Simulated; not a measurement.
## The GaAs/GaP superlattice along [001]: levels across the interface

Wanted: how the levels line up in the GaAs/GaP superlattice along [001].

Program: an electronic-structure code. Level of theory: DFT, LDA, plane-wave PAW, scalar-relativistic; PAW set soft_1. Results are calculated unless marked as measured.

**1. Starting point**

The cell holds 16 atoms: 8 Ga, 4 As and 4 P. Its edges and angles: a = 3.998 Å, b = 3.998 Å, c = 21.761 Å, α = 90.0°, β = 90.0°, γ = 90.0°. It derives from GaAs and GaP. How the cell was made: superlattice; lower half GaAs; upper half GaP; 8 atomic planes a side; in-plane lattice 5.6537 Å as the cubic edge; in-plane lattice (Å): 5.6537. The structure's axis is c.

**2. Relaxation**

Atoms near a foreign or missing neighbour move off the ideal sites, so they are relaxed first.

Contents of input.yaml:

```yaml
crystal:
  lattice:
    - [3.9977696088, 0.0, 0.0]
    - [0.0, 3.9977696088, 0.0]
    - [0.0, 0.0, 21.76136]
  atoms:
    - { symbol: Ga, position: [0.0, 0.0, 0.0] }
    - { symbol: As, position: [0.5, 0.0, 0.0649511336] }
    - { symbol: Ga, position: [0.5, 0.5, 0.1299022671] }
    - { symbol: As, position: [0.0, 0.5, 0.1948534007] }
    - { symbol: Ga, position: [0.0, 0.0, 0.2598045343] }
    - { symbol: As, position: [0.5, 0.0, 0.3247556678] }
    - { symbol: Ga, position: [0.5, 0.5, 0.3897068014] }
    - { symbol: As, position: [0.0, 0.5, 0.454657935] }
    - { symbol: Ga, position: [0.0, 0.0, 0.5196090686] }
    - { symbol: P, position: [0.5, 0.0, 0.579657935] }
    - { symbol: Ga, position: [0.5, 0.5, 0.6397068014] }
    - { symbol: P, position: [0.0, 0.5, 0.6997556678] }
    - { symbol: Ga, position: [0.0, 0.0, 0.7598045343] }
    - { symbol: P, position: [0.5, 0.0, 0.8198534007] }
    - { symbol: Ga, position: [0.5, 0.5, 0.8799022671] }
    - { symbol: P, position: [0.0, 0.5, 0.9399511336] }
kpoints:
  mp_grid: { grid: [6, 6, 2] }
scf:
  occupations: { method: fermi_dirac, width: 0.02 }
  n_extra_bands: 16
hamiltonian:
  xc: lda
  pseudopotentials: { kind: paw, paw: { folder: soft_1 }, xc_functional: pbe }
output:
  forces: true
relax:
  f_tol: 0.03
  max_steps: 40
  cell: { fix: [a, b, angles] }
```

Run with:

```sh
> dft run input.yaml --threads 4 --pin off --max-ram 11264MiB --backend cpu --events-out ev --progress --plain --runs-dir out
```

Numbers of over 12 decimals in the logs are rounded to 6 here.

Log:

```text
scf.n_extra_bands = 16 over 92 filled bands (N_el = 184.0): the run solves 108 bands
Engine: dft, aarch64-unknown-linux-gnu
Pseudopotentials: kind: paw
Pseudopotential: Ga, paw, valence charge 13, recommended cutoff 420 eV (normal), soft_1/Ga.paw
Pseudopotential: As, paw, valence charge 15, recommended cutoff 420 eV (normal), soft_1/As.paw
Pseudopotential: P, paw, valence charge 5, recommended cutoff 420 eV (normal), soft_1/P.paw
Functional definition: SPW92
  exchange = slater_x
  correlation = pw_c
Crystal: 16 atoms, lattice volume = 347.794 Å³
Basis set: ecut = 420 eV, 6825 PW (Γ)
Bands: 108, of which v1, the nominal top of the filled ones, is band 92 counted from 1 (91 counted from 0)
Symmetry: 8 space group operations
Space group: P-4m2 (ITA 115), of the structure as read, at distance tolerance 7.0e-5 Å
k-points: 20 of 72
Non-local potential: Ga, projectors of the file, l = 0: 2, l = 1: 2, l = 2: 3, l = 3: 1
Non-local potential: As, projectors of the file, l = 0: 2, l = 1: 2, l = 2: 3, l = 3: 1
Non-local potential: P, projectors of the file, l = 0: 2, l = 1: 2, l = 2: 1
PAW form: soft (Blöchl's): semilocal exchange-correlation on the pseudo side does not see the compensation charge
PAW frozen core: Ga, regenerated for the run's functional, and the local potential with it (the file was generated under x = pbe(κ = 0.804, μ = 0.219515), c = pbe(β = 0.066725))
PAW frozen core: As, regenerated for the run's functional, and the local potential with it (the file was generated under x = pbe(κ = 0.804, μ = 0.219515), c = pbe(β = 0.066725))
PAW frozen core: P, regenerated for the run's functional, and the local potential with it (the file was generated under x = pbe(κ = 0.804, μ = 0.219515), c = pbe(β = 0.066725))
PAW one-centre angular grid: Ga, 590 points (default); XC on 64 Gauss nodes
PAW one-centre angular grid: As, 590 points (default); XC on 64 Gauss nodes
PAW one-centre angular grid: P, 110 points (default); XC on 64 Gauss nodes
Initial density: superposition of atomic densities (chi_scale 0.1, normalization cell, long waves 26 % of neutral atoms (reshape's long-wave potential 1.26 eV rms, cloud 2.41 Å wide))
Initial wavefunctions: pseudopotential atomic-orbital guess
Functional: x = slater, c = lda
SCF iter   1: F=—  HF=-51662.104573 eV  |F-HF|=—  |Δ(HF+E_count)|=         —  Δρ=4.22e-2  dr2=2.07e1  ethr=3.10e-3  ⟨swp⟩=7.1  Hψ=8428  notcnv=0  defer=5
preconditioner: auto → Kerker (q_TF=auto, 2.454 Å⁻¹)  [metal: Δε(μ)=0.036 eV  Ē_g=13.734 eV  σ=0.020 eV  W_gap=0.37  n_scr=96 (ndim 8)  ℏωp=23.9 eV  f_vac=0.000  D(μ)=2.88/eV (n_scr^D=8)]
SCF iter   2: F=—  HF=-51661.100047 eV  |F-HF|=—  |Δ(HF+E_count)|=    1.00e0  Δρ=2.57e-2  dr2=1.11e1  ethr=3.10e-3  ⟨swp⟩=2.0  Hψ=2623  notcnv=0  defer=186
SCF iter   3: F=—  HF=-51660.228655 eV  |F-HF|=—  |Δ(HF+E_count)|=   8.71e-1  Δρ=5.76e-3  dr2=3.70e0  ethr=3.10e-3  ⟨swp⟩=2.1  Hψ=2296  notcnv=0  defer=186
SCF iter   4: F=—  HF=-51660.122373 eV  |F-HF|=—  |Δ(HF+E_count)|=   1.06e-1  Δρ=5.37e-3  dr2=2.01e0  ethr=2.01e-3  ⟨swp⟩=1.9  Hψ=2537  notcnv=0  defer=167
SCF iter   5: F=—  HF=-51660.079081 eV  |F-HF|=—  |Δ(HF+E_count)|=   4.33e-2  Δρ=4.02e-3  dr2=1.05e0  ethr=1.09e-3  ⟨swp⟩=2.2  Hψ=2123  notcnv=0  defer=167
SCF iter   6: F=—  HF=-51659.970487 eV  |F-HF|=—  |Δ(HF+E_count)|=   1.09e-1  Δρ=2.43e-3  dr2=4.74e-1  ethr=5.71e-4  ⟨swp⟩=2.4  Hψ=3473  notcnv=0  defer=164
SCF iter   7: F=—  HF=-51659.938359 eV  |F-HF|=—  |Δ(HF+E_count)|=   3.21e-2  Δρ=1.98e-3  dr2=2.38e-1  ethr=2.57e-4  ⟨swp⟩=2.1  Hψ=2148  notcnv=0  defer=165
SCF iter   8: F=—  HF=-51659.914993 eV  |F-HF|=—  |Δ(HF+E_count)|=   2.34e-2  Δρ=1.26e-3  dr2=2.04e-2  ethr=1.29e-4  ⟨swp⟩=4.0  Hψ=2677  notcnv=0  defer=165
SCF iter   9: F=—  HF=-51659.913891 eV  |F-HF|=—  |Δ(HF+E_count)|=   1.10e-3  Δρ=4.75e-4  dr2=1.29e-3  ethr=1.11e-5  ⟨swp⟩=2.4  Hψ=4126  notcnv=0  defer=167
SCF iter  10: F=—  HF=-51659.913447 eV  |F-HF|=—  |Δ(HF+E_count)|=   4.45e-4  Δρ=2.42e-4  dr2=1.45e-3  ethr=7.01e-7  ⟨swp⟩=2.0  Hψ=3856  notcnv=0  defer=167
SCF iter  11: F=—  HF=-51659.913366 eV  |F-HF|=—  |Δ(HF+E_count)|=   8.06e-5  Δρ=7.67e-5  dr2=1.57e-4  ethr=7.01e-7  ⟨swp⟩=2.0  Hψ=2127  notcnv=0  defer=167
SCF iter  12: F=—  HF=-51659.913363 eV  |F-HF|=—  |Δ(HF+E_count)|=   2.58e-6  Δρ=2.90e-5  dr2=2.72e-5  ethr=8.51e-8  ⟨swp⟩=2.0  Hψ=2238  notcnv=0  defer=167
SCF iter  13: F=—  HF=-51659.913434 eV  |F-HF|=—  |Δ(HF+E_count)|=   7.01e-5  Δρ=2.14e-5  dr2=8.25e-6  ethr=1.48e-8  ⟨swp⟩=2.0  Hψ=3296  notcnv=0  defer=167
SCF iter  14: F=—  HF=-51659.913433 eV  |F-HF|=—  |Δ(HF+E_count)|=   9.02e-7  Δρ=1.58e-5  dr2=3.58e-6  ethr=4.49e-9  ⟨swp⟩=2.0  Hψ=3765  notcnv=0  defer=167
SCF iter  15: F=—  HF=-51659.913432 eV  |F-HF|=—  |Δ(HF+E_count)|=   1.09e-6  Δρ=7.09e-6  dr2=6.05e-7  ethr=1.94e-9  ⟨swp⟩=2.0  Hψ=3361  notcnv=0  defer=167
SCF iter  16: F=—  HF=-51659.913431 eV  |F-HF|=—  |Δ(HF+E_count)|=   5.47e-8  Δρ=3.78e-6  dr2=1.78e-7  ethr=3.29e-10  ⟨swp⟩=2.0  Hψ=3818  notcnv=0  defer=167
SCF iter  17: F=-51659.913431 eV  HF=-51659.913431 eV  |F-HF|=4.35e-8  |Δ(HF+E_count)|=   9.41e-9  Δρ=2.18e-6  dr2=6.78e-8  ethr=5.43e-11  ⟨swp⟩=4.5  Hψ=7672  notcnv=0
SCF 1 converged in 17 iterations: F = -51659.913431 eV  dr2 = 6.78e-8
  greatest PAW one-centre occupation: 0.999 electrons in one spin orbital (limit 2), on the As atom at site 3 (counted from 0), in its partial waves of l = 2
relax step   1: F+E_penalty+E_count = -51659.91343142 eV  Δ(F+E_penalty+E_count) = +0.000e0 eV  max|allowed force component| = 5.597e-2 eV/Å  Δτ_max = 0.0000 Å  P = -3.434 GPa  Ω = 347.794 Å³  fix = [a, b, alpha, beta, gamma]  reactions: a -4.210, b -4.210 GPa  (17 SCF iters, dr2 threshold 1.00e-7 eV, accepted)
Crystal: 16 atoms, lattice volume = 341.811 Å³
Basis set: ecut = 420 eV, 6703 PW (Γ)
Initial density: handed on by an earlier stage of this run
Initial wavefunctions: those handed on with the density
iter 1 solved again at ethr=5.21e-6 eV; its pass at ethr=3.10e-3 eV (dr2=9.59e-3 eV) is discarded
SCF iter   1: F=—  HF=-51659.952353 eV  |F-HF|=—  |Δ(HF+E_count)|=         —  Δρ=1.69e-3  dr2=9.53e-3  ethr=5.21e-6  ⟨swp⟩=4.5  Hψ=11402  notcnv=0
preconditioner: auto → Resta (q_TF=auto, 2.461 Å⁻¹)  ε∞=4.0  [insulator: Δε(μ)=0.692 eV  Ē_g=13.850 eV  σ=0.020 eV  W_gap=1.00  n_scr=96 (ndim 8)  ℏωp=24.1 eV  f_vac=0.026  D(μ)=0.00/eV (n_scr^D=0)  ε∞_Penn≈4.0]
SCF iter   2: F=—  HF=-51659.950826 eV  |F-HF|=—  |Δ(HF+E_count)|=   1.53e-3  Δρ=9.51e-4  dr2=2.27e-3  ethr=5.18e-6  ⟨swp⟩=3.0  Hψ=2611  notcnv=0
SCF iter   3: F=—  HF=-51659.950481 eV  |F-HF|=—  |Δ(HF+E_count)|=   3.45e-4  Δρ=3.26e-4  dr2=6.26e-4  ethr=1.24e-6  ⟨swp⟩=2.2  Hψ=2832  notcnv=0  defer=4
SCF iter   4: F=—  HF=-51659.950491 eV  |F-HF|=—  |Δ(HF+E_count)|=   9.98e-6  Δρ=7.17e-5  dr2=2.03e-5  ethr=3.40e-7  ⟨swp⟩=2.4  Hψ=3306  notcnv=0  defer=4
SCF iter   5: F=—  HF=-51659.950493 eV  |F-HF|=—  |Δ(HF+E_count)|=   1.80e-6  Δρ=3.38e-5  dr2=2.74e-6  ethr=1.11e-8  ⟨swp⟩=2.0  Hψ=3992  notcnv=0  defer=4
SCF iter   6: F=-51659.950490 eV  HF=-51659.950490 eV  |F-HF|=2.43e-7  |Δ(HF+E_count)|=   2.77e-6  Δρ=1.07e-5  dr2=3.86e-7  ethr=8.70e-10  ⟨swp⟩=5.2  Hψ=9240  notcnv=0
SCF 2 converged in 6 iterations: F = -51659.950490 eV  dr2 = 3.86e-7
relax step   2: F+E_penalty+E_count = -51659.95049000 eV  Δ(F+E_penalty+E_count) = -3.706e-2 eV  max|allowed force component| = 2.765e-2 eV/Å  Δτ_max = 0.0181 Å  P = -2.272 GPa  Ω = 341.811 Å³  energy of the carried Pulay correction = +8.462e-4 eV  fix = [a, b, alpha, beta, gamma]  reactions: a -3.396, b -3.396 GPa  (6 SCF iters, dr2 threshold 1.60e-6 eV, accepted)
Initial wavefunctions: pseudopotential atomic-orbital guess (no wavefunctions were taken with the density)
iter 1 solved again at ethr=1.30e-6 eV; its pass at ethr=3.10e-3 eV (dr2=2.39e-3 eV) is discarded
SCF iter   1: F=—  HF=-51659.949571 eV  |F-HF|=—  |Δ(HF+E_count)|=         —  Δρ=2.40e-5  dr2=8.03e-7  ethr=1.30e-6  ⟨swp⟩=3.4  Hψ=13815  notcnv=0
eigensolver tolerance schedule: the retry pair's looser diagonalisation over-reported the residual by 2973.26 of it (diagonalisation noise at an unbounded share of the residual, at the tolerance the schedule requests for it); recorded, not acted on — ethr = c·dr2/N_el stays at c = 1.0e-1
preconditioner: auto → Resta (q_TF=auto, 2.461 Å⁻¹)  ε∞=4.0  [insulator: Δε(μ)=0.697 eV  Ē_g=13.844 eV  σ=0.020 eV  W_gap=1.00  n_scr=96 (ndim 8)  ℏωp=24.1 eV  f_vac=0.028  D(μ)=0.00/eV (n_scr^D=0)  ε∞_Penn≈4.0]
SCF iter   2: F=—  HF=-51659.949684 eV  |F-HF|=—  |Δ(HF+E_count)|=   1.13e-4  Δρ=1.62e-5  dr2=4.09e-7  ethr=4.37e-10  ⟨swp⟩=3.7  Hψ=5552  notcnv=0
SCF iter   3: F=—  HF=-51659.949684 eV  |F-HF|=—  |Δ(HF+E_count)|=   3.36e-8  Δρ=5.74e-6  dr2=9.00e-8  ethr=2.22e-10  ⟨swp⟩=2.0  Hψ=3158  notcnv=0
SCF iter   4: F=—  HF=-51659.949684 eV  |F-HF|=—  |Δ(HF+E_count)|=   1.76e-8  Δρ=1.40e-6  dr2=1.37e-8  ethr=4.89e-11  ⟨swp⟩=2.0  Hψ=3550  notcnv=0
SCF iter   5: F=—  HF=-51659.949684 eV  |F-HF|=—  |Δ(HF+E_count)|=  9.39e-10  Δρ=7.16e-7  dr2=2.06e-9  ethr=7.43e-12  ⟨swp⟩=2.0  Hψ=3410  notcnv=0
SCF iter   6: F=—  HF=-51659.949684 eV  |F-HF|=—  |Δ(HF+E_count)|=   1.83e-9  Δρ=3.16e-7  dr2=5.79e-10  ethr=1.12e-12  ⟨swp⟩=2.0  Hψ=3582  notcnv=0
SCF iter   7: F=-51659.949684 eV  HF=-51659.949684 eV  |F-HF|=7.28e-11  |Δ(HF+E_count)|=  7.28e-11  Δρ=1.23e-7  dr2=5.00e-11  ethr=1.00e-12  ⟨swp⟩=4.0  Hψ=9422  notcnv=0
SCF 3 converged in 7 iterations: F = -51659.949684 eV  dr2 = 5.00e-11
  greatest PAW one-centre occupation: 0.999 electrons in one spin orbital (limit 2), on the As atom at site 5 (counted from 0), in its partial waves of l = 2
relax step   3: F+E_penalty+E_count = -51659.94968435 eV  Δ(F+E_penalty+E_count) = +8.056e-4 eV  max|allowed force component| = 2.779e-2 eV/Å  Δτ_max = 0.0000 Å  P = -2.273 GPa  Ω = 341.811 Å³  fix = [a, b, alpha, beta, gamma]  reactions: a -3.397, b -3.397 GPa  stress off target by 2.48e-2 GPa on what of the cell is left free  SCF on the basis re-selected at this cell (its energy is not comparable with the rows above)  (7 SCF iters)
basis re-selected at this cell: Δ(F+E_penalty+E_count) = +8.056e-4 eV, ΔP = -0.001 GPa vs the last step (what re-selecting the basis moved, of the pressure what is left beyond the Pulay correction that the steps carried, after the strain that the cell walked since its last selection, with what the two solves' SCF thresholds leave and, on support functions, any second-order correction that the steps lacked; it is no measure of the basis error at this ecutwfc). The dense FFT grid was sized anew with the basis: this SCF ran on 27×27×144 points, the steps before it on 27×27×150, so part of this shift can come from that change (see relax.cell in the input reference). [rest of the remark cut]
SCF converged after 7 iterations
Free energy (F): -51659.949684 eV
Harris-Foulkes:  -51659.949684 eV  (|F-HF|=7.28e-11)
Internal energy: -51659.949684 eV  (E = F + TS)
E sigma→0 (E₀):  -51659.949684 eV
Fermi energy:    7.792246 eV
--- Per-component energies (eV) ---
  E_band       = -1584.368019
  E_kinetic    = 1566.204998
  E_local      = -27301.794615  (includes V_loc(G=0)·N_el)
  E_nonlocal   = -2154.786740
  E_hartree    = 15543.019315
  E_xc         = -1075.358057
  E_vxc        = -994.038444  (∫ρ·V_xc dr)
  E_paw        = -25170.057271  (= ΣΔE_a)
  E_vpaw       = -3785.988573  (= ΣTr[D̂ρ^β])
  E_aug_tail   = -0.001844  (compensation charges beyond the density's cutoff)
  E_ewald      = -13089.773644
  E_core_change = 22.598174  (= ΣΔE_core)
  E_smearing   = -0.000000  (= −TS)
  E_closure    = -0.000000  (closes the sum)
  Σ components = -51659.949684   (vs F -51659.949684, Δ=0.00e0)
--- Forces (eV/Å), atoms counted from 1 ---
  atom   1  Ga     0.00000000     0.00000000    -0.02779212
  atom   2  As     0.00000000     0.00000000    -0.00355314
  atom   3  Ga     0.00000000     0.00000000     0.00241043
  atom   4  As     0.00000000     0.00000000     0.00269810
  atom   5  Ga     0.00000000     0.00000000     0.00000000
  atom   6  As     0.00000000     0.00000000    -0.00269810
  atom   7  Ga     0.00000000     0.00000000    -0.00241043
  atom   8  As    -0.00000000     0.00000000     0.00355314
  atom   9  Ga     0.00000000     0.00000000     0.02779212
  atom  10  P      0.00000000     0.00000000     0.00307567
  atom  11  Ga    -0.00000000     0.00000000     0.00061481
  atom  12  P      0.00000000     0.00000000    -0.00236720
  atom  13  Ga     0.00000000     0.00000000     0.00000000
  atom  14  P      0.00000000     0.00000000     0.00236720
  atom  15  Ga     0.00000000     0.00000000    -0.00061481
  atom  16  P      0.00000000     0.00000000    -0.00307567
  max |Σ_I F_I| component: 6.94e-18 eV/Å
--- Stress (GPa, compression-positive) ---
       -3.396703       0.000000       0.000000
        0.000000      -3.396703       0.000000
        0.000000       0.000000      -0.024844
  P = ⅓ Tr σ = -2.2727 GPa (-22.727 kbar)
--- Relaxed structure (2 steps of the walk, 2 accepted, 1 SCFs on fresh bases) ---
  F+E_penalty+E_count = -51659.94968435 eV   max|allowed force component| = 2.779e-2 eV/Å   (the final SCF, on the basis selected at the relaxed cell)
  cell:  # Å, volume = 341.8107 Å³
    - [3.9977696088, 0.0, 0.0]
    - [0.0, 3.9977696088, 0.0]
    - [0.0, 0.0, 21.387013]
  atoms:
    - { symbol: Ga, position: [0, 0.0, 0.000831971] }
    - { symbol: As, position: [0.5, 0.0, 0.065551] }
    - { symbol: Ga, position: [0.5, 0.5, 0.130211] }
    - { symbol: As, position: [0, 0.5, 0.195003] }
    - { symbol: Ga, position: [0, 0.0, 0.259804534275] }
    - { symbol: As, position: [0.5, 0.0, 0.324606] }
    - { symbol: Ga, position: [0.5, 0.5, 0.389398] }
    - { symbol: As, position: [0, 0.5, 0.454058] }
    - { symbol: Ga, position: [0, 0.0, 0.518777] }
    - { symbol: P, position: [0.5, 0.0, 0.579074] }
    - { symbol: Ga, position: [0.5, 0.5, 0.639389] }
    - { symbol: P, position: [0, 0.5, 0.699596] }
    - { symbol: Ga, position: [0, 0.0, 0.759805] }
    - { symbol: P, position: [0.5, 0.0, 0.820013] }
    - { symbol: Ga, position: [0.5, 0.5, 0.880220] }
    - { symbol: P, position: [0, 0.5, 0.940535] }
```

Elapsed: 56 s, on 4 threads of Arm Neoverse V2, shared host; peak memory 1.3 GiB; 3.7 min of CPU time.

Step by step:

```tsv
step	energy less that of the first step (eV)	largest force component (eV/Å)	pressure (GPa)	volume (Å³)
1	0.0000	0.0560	-3.43	347.79
2	-0.0371	0.0277	-2.27	341.81
3*	-0.0363	0.0278	-2.27	341.81
```

Relaxation steps marked * repeat the geometry before them on a plane-wave basis chosen anew for their cell, so energy and pressure can jump there.

The run keeps the 8 symmetry operations that it works with, so distortions that break them were not tested.

```tsv
cell as run	before	after	change
a (Å)	3.998	3.998	+0.0 %
b (Å)	3.998	3.998	+0.0 %
c (Å)	21.761	21.387	-1.7 %
volume (Å³/atom)	21.74	21.36	-1.7 %
```

The atoms that moved most (Å, as changes of fractional coordinates times the final cell):

```tsv
atom	dx	dy	dz	length
Ga9	0.000	0.000	-0.018	0.018
Ga1	0.000	0.000	0.018	0.018
As8	0.000	0.000	-0.013	0.013
As2	0.000	0.000	0.013	0.013
P10	0.000	0.000	-0.012	0.012
P16	0.000	0.000	0.012	0.012
Ga15	0.000	0.000	0.007	0.007
Ga11	0.000	0.000	-0.007	0.007
```

Numbers from this step:

| Item | Value |
| --- | --- |
| free energy | -51659.9497 eV |
| Fermi energy | 7.792 eV |
| gap by band count | 0.6968 eV |
| symmetry operations | 8 |
| pressure | -2.273 GPa |

The relaxation ends with a largest force component of 0.028 eV/Å.

[end of part 1 of 3]

[Logs are printed without paths, hosts, clocks, repeated set-up lines and the standing remarks that a program may print on its own settings, such as how far it seeks lower states.]

[Hosts, paths, dates, database ids (printed as entryN), source tags and the programs' standing remarks are cut or masked in the printed files.]

[Maps of the electrostatic potential energy from the program leave out the sawtooth potential of an applied field or a dipole correction, so their vacuum need not be flat; work functions include it.]
